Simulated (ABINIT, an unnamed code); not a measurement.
Planning a run of ABINIT 10.8.3 on LiCl (P6_3mc). The input:

```
acell 3*1.0 Angstrom
rprim 
  3.924882208329 0.000000000018 0.000000000000
  -1.962441104180 3.399047699266 0.000000000000
  0.000000000000 0.000000000000 6.357161000000
ntypat 2
znucl 3 17
natom 4
typat 1 1 2 2
xred 
  0.666666666667 0.333333333333 0.876017000000
  0.333333333333 0.666666666667 0.376017000000
  0.666666666667 0.333333333333 0.498984000000
  0.333333333333 0.666666666667 0.998984000000
pp_dirpath "pseudos"
pseudos "Li.upf, Cl.upf"
ecut 33
iscf -2
irdden 1
kptopt 0
nkpt 75
kpt 
  0.00000000 0.00000000 0.00000000
  0.06250000 0.00000000 0.00000000
  0.12500000 0.00000000 0.00000000
  0.18750000 0.00000000 0.00000000
  0.25000000 0.00000000 0.00000000
  0.31250000 0.00000000 0.00000000
  0.37500000 0.00000000 0.00000000
  0.43750000 0.00000000 0.00000000
  0.50000000 0.00000000 0.00000000
  0.47916667 0.04166667 0.00000000
  0.45833333 0.08333333 0.00000000
  0.43750000 0.12500000 0.00000000
  0.41666666 0.16666666 0.00000000
  0.39583333 0.20833333 0.00000000
  0.37500000 0.25000000 0.00000000
  0.35416666 0.29166666 0.00000000
  0.33333333 0.33333333 0.00000000
  0.29166666 0.29166666 0.00000000
  0.25000000 0.25000000 0.00000000
  0.20833333 0.20833333 0.00000000
  0.16666666 0.16666666 0.00000000
  0.12500000 0.12500000 0.00000000
  0.08333333 0.08333333 0.00000000
  0.04166667 0.04166667 0.00000000
  0.00000000 0.00000000 0.00000000
  0.00000000 0.00000000 0.06250000
  0.00000000 0.00000000 0.12500000
  0.00000000 0.00000000 0.18750000
  0.00000000 0.00000000 0.25000000
  0.00000000 0.00000000 0.31250000
  0.00000000 0.00000000 0.37500000
  0.00000000 0.00000000 0.43750000
  0.00000000 0.00000000 0.50000000
  0.06250000 0.00000000 0.50000000
  0.12500000 0.00000000 0.50000000
  0.18750000 0.00000000 0.50000000
  0.25000000 0.00000000 0.50000000
  0.31250000 0.00000000 0.50000000
  0.37500000 0.00000000 0.50000000
  0.43750000 0.00000000 0.50000000
  0.50000000 0.00000000 0.50000000
  0.47916667 0.04166667 0.50000000
  0.45833333 0.08333333 0.50000000
  0.43750000 0.12500000 0.50000000
  0.41666666 0.16666666 0.50000000
  0.39583333 0.20833333 0.50000000
  0.37500000 0.25000000 0.50000000
  0.35416666 0.29166666 0.50000000
  0.33333333 0.33333333 0.50000000
  0.29166666 0.29166666 0.50000000
  0.25000000 0.25000000 0.50000000
  0.20833333 0.20833333 0.50000000
  0.16666666 0.16666666 0.50000000
  0.12500000 0.12500000 0.50000000
  0.08333333 0.08333333 0.50000000
  0.04166667 0.04166667 0.50000000
  0.00000000 0.00000000 0.50000000
  0.50000000 0.00000000 0.50000000
  0.50000000 0.00000000 0.43750000
  0.50000000 0.00000000 0.37500000
  0.50000000 0.00000000 0.31250000
  0.50000000 0.00000000 0.25000000
  0.50000000 0.00000000 0.18750000
  0.50000000 0.00000000 0.12500000
  0.50000000 0.00000000 0.06250000
  0.50000000 -0.00000000 0.00000000
  0.33333333 0.33333333 0.50000000
  0.33333333 0.33333333 0.43750000
  0.33333333 0.33333333 0.37500000
  0.33333333 0.33333333 0.31250000
  0.33333333 0.33333333 0.25000000
  0.33333333 0.33333333 0.18750000
  0.33333333 0.33333333 0.12500000
  0.33333333 0.33333333 0.06250000
  0.33333333 0.33333333 0.00000000
istwfk *1
nband 17
nbdbuf 2
tolwfr 1e-08
nstep 40
prtwf 0
prtvol 0
indata_prefix "in"
outdata_prefix "out"
tmpdata_prefix "tmp"
```

```sh
OMP_NUM_THREADS=1 mpirun -n 4 abinit run.abi > log
```

How long will it take on 4 MPI ranks of Arm Neoverse V1, shared host, and how much memory?

It took 32 s; on shared hardware allow 16 s to 64 s. Peak host memory was 0.43 GiB.

[Paths, hosts, dates, memory and timing lines, banners, echoed tables and standing remarks are left out of the program output.]

[Logs are printed without paths, hosts, clocks, repeated set-up lines and the standing remarks that a program may print on its own settings, such as how far it seeks lower states.]

[Runs of the session that timed out or met a known fault of the program may be left out.]

[Hosts, paths, dates, database ids (printed as entryN), source tags and the programs' standing remarks are cut or masked in the printed files.]

[G0W0 gaps are taken among the corrected bands and points alone; a level outside them can change the order at an edge.]

[Where the unnamed code stands beside ABINIT at settings called matched, ABINIT's density can come from a denser mesh and the files from another edition; pairs whose starting gaps differed by over 0.03 eV were left out, so agreement reads better than it is.]
